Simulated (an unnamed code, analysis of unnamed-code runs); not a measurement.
# Charge state −2 of Cu_La in LaNbO4 (C2/c), part 2 of 2

How does the lattice of LaNbO4 (C2/c) respond to Cu_La at charge −2, and which states lie at the filling edge? The model is a cell of 48 host atoms with 1 La taken out and 1 Cu put in.

unnamed code; plane-wave PAW DFT, LDA+U (3 eV); relaxation and single points of a defect supercell at fixed charge in a uniform background.

So far: The starting structure; Relaxation, LDA+U (3 eV).

**3. Single point on the relaxed structure**

Level of this step: plane-wave PAW DFT, LDA+U; single point of a charged defect supercell on the structure relaxed with LDA+U (unnamed code).

Defect states can disperse in a cell of this size, so the energy is taken again at a 2×2×2 shifted mesh, on the relaxed structure. This run also reports how far each state near the gap is spread.

The sampling is now a 2×2×2 shifted mesh.

qm2.point/input.yaml reads:

```yaml
crystal:
  checkpoint: "../qm2.relax_smeared.run"
  host: checkpoint
total_charge: -2
basis:
  ecutwfc: 420
  xc_grid: 2
hamiltonian:
  xc: lda
  hubbard: { sites: [{ species: Cu, l: d, u_eff: 3.0 }] }
kpoints:
  mp_grid: { grid: [2, 2, 2], shift: [0.5, 0.5, 0.5] }
scf:
  occupations: { method: fermi_dirac, width: 0.01 }
  max_iter: 100
output:
  forces: true
  eigenvalues: true
  charged_corrections:
    epsilon: [[5.2, 0.0, -0.27], [0.0, 4.83, 0.0], [-0.27, 0.0, 5.0]]
    static_epsilon: [[26.35, 0.0, -8.57], [0.0, 15.08, 0.0], [-8.57, 0.0, 22.95]]
    defect_position: [0.0, 0.368548, 0.375]
  eigenstates: { localisation: true }
  populations: true
  band_densities: [{ bands: [v1, v1] }, { bands: [c1, c1] }]
  write_density: true
  write_potential: true
  volumetric_format: npy
  elf: true
checkpoint:
  write: "../qm2.point.run"
  compress: false
  write_wavefunctions: false
  write_every: 100000
```

Command:

```
$ dft run input.yaml --threads 4 --pin off --max-ram 7536MiB --backend cpu --events-out ev --progress --plain --runs-dir out
```

Numbers of over 12 decimals in the logs are rounded to 6 here.

Output:

```text
[...]
crystal.checkpoint: the structure is that of <dir>, a `relax` run, at its step 11: its result, under lda at a charge of -2 e; 48 atoms read, 0 with a starting moment; no density is read with it (checkpoint.read); crystal.structure_sha256 for this input is
[...]
Crystal: 48 atoms, lattice volume = 632.578 Å³
Basis set: ecut = 420 eV, 12307 PW (Γ), exchange–correlation on 96×160×144 points (8 copies of the dense FFT grid, shifted against one another)
Bands: 245, of which v1, the nominal top of the filled ones, is band 197 counted from 1 (196 counted from 0)
Symmetry: 1 space group operations
[...]
k-points: 4 of 8 (time reversal used)
[...]
SCF iter   1: F=—  HF=-102459.048024 eV  |F-HF|=—  |Δ(HF+E_count)|=         —  Δρ=7.42e-2  dr2=8.04e1  ethr=3.10e-3  ⟨swp⟩=6.0  Hψ=3261  notcnv=0
[...]
SCF iter  15: F=-102439.942764 eV  HF=-102439.942764 eV  |F-HF|=1.39e-8  |Δ(HF+E_count)|=   5.12e-8  Δρ=1.91e-6  dr2=2.34e-8  ethr=2.54e-11  ⟨swp⟩=7.0  Hψ=6565  notcnv=0
SCF 1 converged in 15 iterations: F = -102439.942764 eV  dr2 = 2.34e-8
[...]
SCF converged after 15 iterations
Free energy (F): -102439.942764 eV
[...]
Internal energy: -102439.942764 eV  (E = F + TS)
E sigma→0 (E₀):  -102439.942764 eV
Fermi energy:    11.558744 eV
[...]
--- Forces (eV/Å), atoms counted from 1 ---
  atom   1  Cu    -0.00013587    -0.12362176    -0.00098671
  atom   2  La     0.00014856    -0.17472910    -0.00046769
  [... 3 atoms left out ...]
  atom   6  Nb     0.00059112    -0.39493511     0.00018895
  [... 5 atoms left out ...]
  atom  12  O      0.00291125     0.11117237     0.10362105
  [... 1 atom left out ...]
  atom  14  O      0.00826945    -0.30386832     0.02888706
  atom  15  O     -0.00811030    -0.30421576    -0.02960585
  [... 1 atom left out ...]
  atom  17  O      0.02010785     0.20342710    -0.02640522
  [... 2 atoms left out ...]
  atom  20  O     -0.01998498     0.20241968     0.02683880
  [... 3 atoms left out ...]
  atom  24  O     -0.12697085     0.00179610    -0.15961633
  [... 8 atoms left out ...]
  atom  33  O     -0.00302461     0.11139365    -0.10426515
  [... 11 atoms left out ...]
  atom  45  O      0.12602751     0.00041396     0.16065720
  [... 3 atoms left out ...]
  max |Σ_I F_I| component: 3.54e-5 eV/Å
[...]
F Makov-Payne    = n/a  (the rows are of the electrons' constant alone; dft place-levels tells what screens the charge)
[...]
--- Band table (eV) ---
[...]
[... further k-points left out ...]
Occupation matrices written to <dir>
--- Löwdin populations: 48 sites ---
  site symbol       q [e]
     0     Cu     18.2466
     1     La     10.1821
  [... 3 atoms left out ...]
     5     Nb     11.5857
  [... 5 atoms left out ...]
    11      O      6.6106
  [... 1 atom left out ...]
    13      O      6.5763
    14      O      6.5763
  [... 1 atom left out ...]
    16      O      6.5886
  [... 2 atoms left out ...]
    19      O      6.5868
  [... 3 atoms left out ...]
    23      O      6.5645
  [... 8 atoms left out ...]
    32      O      6.6106
  [... 11 atoms left out ...]
    44      O      6.5645
  [... 3 atoms left out ...]
  spilling = 0.004018 (of n_electrons = 394.000000)
--- Band densities, each state counted as filled ---
  window                                       electrons  max residual (eV)  cut levels
  bands: [v1, v1]                               2.000000             1.5e-9           0
  bands: [c1, c1]                               2.000000             1.4e-4           0
```

Wall time 20 s (4 threads of AMD EPYC 9R45, shared host); peak memory 3.3 GiB.

The column dr2 measures how far the density is from self-consistency, as an energy; F and HF (Harris–Foulkes) agree once it is small.

Under LDA+U (3 eV) at a 2×2×2 shifted mesh the largest force component on this structure is 0.39 eV/Å, so it isn't at rest in these settings.

States next to the filling edge at the first k-point, on the run's own zero (eigenstates.tsv). The participation number counts the atoms that a state is spread over, of 48; bands count from 0.

| spin | band | energy (eV) | occupation | participation | largest share on | share |
| --- | --- | --- | --- | --- | --- | --- |
| both | 191 | 8.881 | 2.00 | 20.9 | O14 | 0.09 |
| both | 192 | 9.454 | 2.00 | 1.4 | Cu1 | 0.85 |
| both | 193 | 9.569 | 2.00 | 1.6 | Cu1 | 0.79 |
| both | 194 | 9.617 | 2.00 | 1.6 | Cu1 | 0.80 |
| both | 195 | 10.112 | 2.00 | 1.7 | Cu1 | 0.76 |
| both | 196 | 10.490 | 2.00 | 2.0 | Cu1 | 0.70 |
| both | 197 | 12.742 | 0.00 | 8.1 | Nb5 | 0.32 |
| both | 198 | 12.765 | 0.00 | 11.3 | Nb29 | 0.25 |
| both | 199 | 12.867 | 0.00 | 18.0 | Nb30 | 0.14 |
| both | 200 | 12.911 | 0.00 | 15.9 | Nb7 | 0.17 |
| both | 201 | 12.942 | 0.00 | 18.6 | Nb31 | 0.11 |

Under LDA+U (3 eV) at the first k-point of a 2×2×2 shifted mesh, the highest filled state is spread over 2 of 48 atoms, and the lowest empty one, 2.25 eV above it, is spread over 8 of 48 atoms.

Valence electrons by atom (Löwdin), nearest atoms first, with the excess over far atoms of the same element, which can also hold differences between inequivalent host sites (the log counts sites from 0):

| atom | distance from the centre (Å) | electrons | excess |
| --- | --- | --- | --- |
| Cu1 | 0.68 | 18.247 | - |
| O20 | 2.37 | 6.587 | 0.032 |
| O17 | 2.38 | 6.589 | 0.034 |
| O45 | 2.47 | 6.565 | 0.010 |
| O24 | 2.48 | 6.565 | 0.010 |
| O33 | 2.53 | 6.611 | 0.056 |
| O12 | 2.54 | 6.611 | 0.056 |
| O14 | 2.74 | 6.576 | 0.022 |

Smooth density of the highest filled band in the ab plane at fractional z = 0.375, through the centre, with atoms of Cu and La and Nb and O within 0.45 Å of it.

Ten steps, logarithmic in the rise over the least value, from '_' (0.0 Å⁻³) to '@' (3.7 Å⁻³), each cell a mean:
```
________________________________________
________________________________________
________________________________________
________________________________________
________________________________________
________________________________________
________________________________________
________________________________________
________________________________________
________________________________________
________________________________________
________________________________________
____________________..__________________
________________________________________
________________________________________
**++--____..________________....__..==++
@@%%++..__--::......__......--::__--##@@
==--::____......________..__....__..--==
________________________________________
________________________________________
________________________________________
________________________________________
________________________________________
________________________________________
```
Columns run along a (7.2 Å), rows up along b (11.3 Å). Atoms in or near the plane, at fractional coordinates: Cu at (0.00, 0.31), La at (0.50, 0.87), Nb at (0.00, 0.90), Nb at (0.50, 0.40), O at (0.23, 0.03), O at (0.71, 0.54), O at (0.29, 0.54), O at (0.77, 0.03), O at (0.34, 0.30), O at (0.86, 0.80), O at (0.14, 0.80), O at (0.66, 0.30).

Smooth density of the lowest empty band in the ab plane at fractional z = 0.375, through the centre, with atoms of Cu and La and Nb and O within 0.45 Å of it.

Values in Å⁻³, 13 rows by 16 columns, each cell a mean:
```
0.23 0.07 0.04 0.01 0.00 0.00 0.00 0.00 0.00 0.00 0.00 0.00 0.01 0.02 0.05 0.14
0.20 0.12 0.07 0.01 0.00 0.00 0.01 0.02 0.03 0.01 0.00 0.00 0.01 0.03 0.10 0.15
0.10 0.02 0.01 0.02 0.02 0.01 0.01 0.01 0.01 0.01 0.01 0.01 0.02 0.01 0.01 0.06
0.00 0.00 0.01 0.00 0.00 0.00 0.00 0.00 0.00 0.00 0.00 0.00 0.00 0.01 0.00 0.00
0.00 0.00 0.00 0.00 0.00 0.00 0.00 0.00 0.00 0.00 0.00 0.00 0.00 0.00 0.00 0.00
0.00 0.00 0.00 0.00 0.00 0.00 0.00 0.00 0.00 0.00 0.00 0.00 0.00 0.00 0.00 0.00
0.00 0.00 0.00 0.00 0.00 0.00 0.00 0.00 0.00 0.00 0.00 0.00 0.00 0.00 0.00 0.00
0.00 0.00 0.00 0.00 0.00 0.00 0.00 0.00 0.00 0.00 0.00 0.00 0.00 0.00 0.00 0.00
0.01 0.00 0.00 0.00 0.00 0.00 0.00 0.00 0.00 0.00 0.00 0.00 0.00 0.00 0.00 0.00
0.00 0.00 0.00 0.00 0.00 0.00 0.00 0.00 0.00 0.00 0.00 0.00 0.00 0.00 0.00 0.00
0.00 0.00 0.00 0.00 0.00 0.00 0.00 0.00 0.00 0.00 0.00 0.00 0.00 0.00 0.00 0.00
0.00 0.00 0.00 0.00 0.00 0.00 0.00 0.00 0.00 0.00 0.00 0.00 0.00 0.00 0.00 0.00
0.06 0.02 0.00 0.01 0.01 0.01 0.00 0.00 0.00 0.00 0.01 0.02 0.01 0.00 0.01 0.04
```
Columns run along a (7.2 Å), rows up along b (11.3 Å). Atoms in or near the plane, at fractional coordinates: Cu at (0.00, 0.31), La at (0.50, 0.87), Nb at (0.00, 0.90), Nb at (0.50, 0.40), O at (0.23, 0.03), O at (0.71, 0.54), O at (0.29, 0.54), O at (0.77, 0.03), O at (0.34, 0.30), O at (0.86, 0.80), O at (0.14, 0.80), O at (0.66, 0.30).

Valence density in the ab plane at fractional z = 0.375, through the centre, with atoms of Cu and La and Nb and O within 0.45 Å of it. It is the smooth field of the valence electrons, not physical close to the nuclei.

Ten steps, logarithmic in the rise over the least value, from '_' (0 e/Å³) to '@' (47 e/Å³), each cell a mean:
```
--::....::::::..............::::......--
++==::..______..::::--::....______..--++
++==--....____..--------::..____..::==++
==--::--::....::--------::....::--::::--
....--====::....::::--::......--====::..
__..::----::______....______..::----..__
______....____________________......____
________________________________________
________________________________________
______..::--::..__________::----..______
______::==++==::..______..--++++--..____
______..--====::..______..--====::..____
________..::......----::..........______
______________..--++++==::..____________
::..________..::==++++==--....________..
##++::__..::--------==--::----..__..--**
@@##--..::==++==::......--==++--....==%%
**==..__..--==--..____..::--==::..__::++
....______......__________....________..
________________________________________
________________________________________
______..::::::..__________..::::..______
______::==++==::________..--==++--..____
____..::==++==::________..--==++--..____
```
Columns run along a (7.2 Å), rows up along b (11.3 Å). Atoms in or near the plane, at fractional coordinates: Cu at (0.00, 0.31), La at (0.50, 0.87), Nb at (0.00, 0.90), Nb at (0.50, 0.40), O at (0.23, 0.03), O at (0.71, 0.54), O at (0.29, 0.54), O at (0.77, 0.03), O at (0.34, 0.30), O at (0.86, 0.80), O at (0.14, 0.80), O at (0.66, 0.30).

From the caveats of place-levels on the LDA+U (3 eV) run of this state at a 2×2×2 shifted mesh, each cut to its opening words:

- charge −2: it parts from the run at its places by a charge that spreads by about 1.9 Å along one vector (1 Å or more is wide), by its potential at epsilon [[5.2, 0, [...]
- charge −2: its alignment with the host at atomic sites is doubtful: the mean over the far sites moves by -0.0659 eV from their farther parts to their nearer, more than [...]
- charge −2: the host's ions (past the first shell or, of a walk that freed a part, those that it held) aren't shown at rest: they stand up to 0.141 Å off their sites, 1.29 [...]
- charge −2: its sublattices stand up to 0.0416 Å off the host's, which by the two runs' forces adds about -0.05 eV to its energy against the host's, and moves the band [...]
- charge −2: its displacements don't fall off away from the defect: farther atoms stand 0.034 Å off the host's places

**4. What came out**

- charge: −2
- total moment: none, the run has no spin polarisation
- energy gained in the first finished relaxation of this state as set up: 1.86 eV, from the randomly displaced start
- largest displacement from the ideal sites: 0.67 Å
- neighbours of Cu1: O 2.02, O 2.02, O 2.22, O 2.24, O 2.91, O 2.92 Å
- move of Cu1 off its site: 0.67 Å
- highest filled state at the first k-point: spread over 2 of 48 atoms
- lowest empty state at the first k-point: 2.25 eV above it, spread over 8 of 48 atoms

**Reading.** At charge −2 the cell relaxes by 1.86 eV from its start (a figure that depends in part on that start) in its first finished relaxation; after the last one (LDA+U (3 eV)) atoms stand up to 0.67 Å from the ideal sites; at the first k-point the highest filled state is spread over 2 of 48 atoms and the lowest empty one lies 2.25 eV above it. place-levels (LDA+U) holds charge −2 at 0 μB. The energy fell by 1.857 eV from the randomly displaced start; against the sites as typed, Cu1 ends farthest off, by 0.67 Å, once the mean shift is taken out. Cu1 ends 0.68 Å from where it was put, so the defect's name tells the start alone. Against a neutral run at the same places, place-levels reads the difference in charge as wide (1.90 Å where it is widest against the cell, wide from 0.95 Å); the carrier so read can be that of either run. Limits: the images are only 7.2 Å apart; the impurity's levels and spin depend on the U chosen (Cu d 3.0 eV); spin–orbit coupling, which can matter with heavy atoms, is left out; force components of up to 0.39 eV/Å remain in a run at the final settings.

[Logs are printed without paths, hosts, clocks, repeated set-up lines and the standing remarks that a program may print on its own settings, such as how far it seeks lower states.]

[Hosts, paths, dates, database ids (printed as entryN), source tags and the programs' standing remarks are cut or masked in the printed files.]

[A defect's name tells the site on which it was built; relaxed atoms can leave that site.]

[For some hosts the program warned that the k-mesh of the response run may be too coarse for force constants and the static dielectric constant; such warnings are not shown here.]
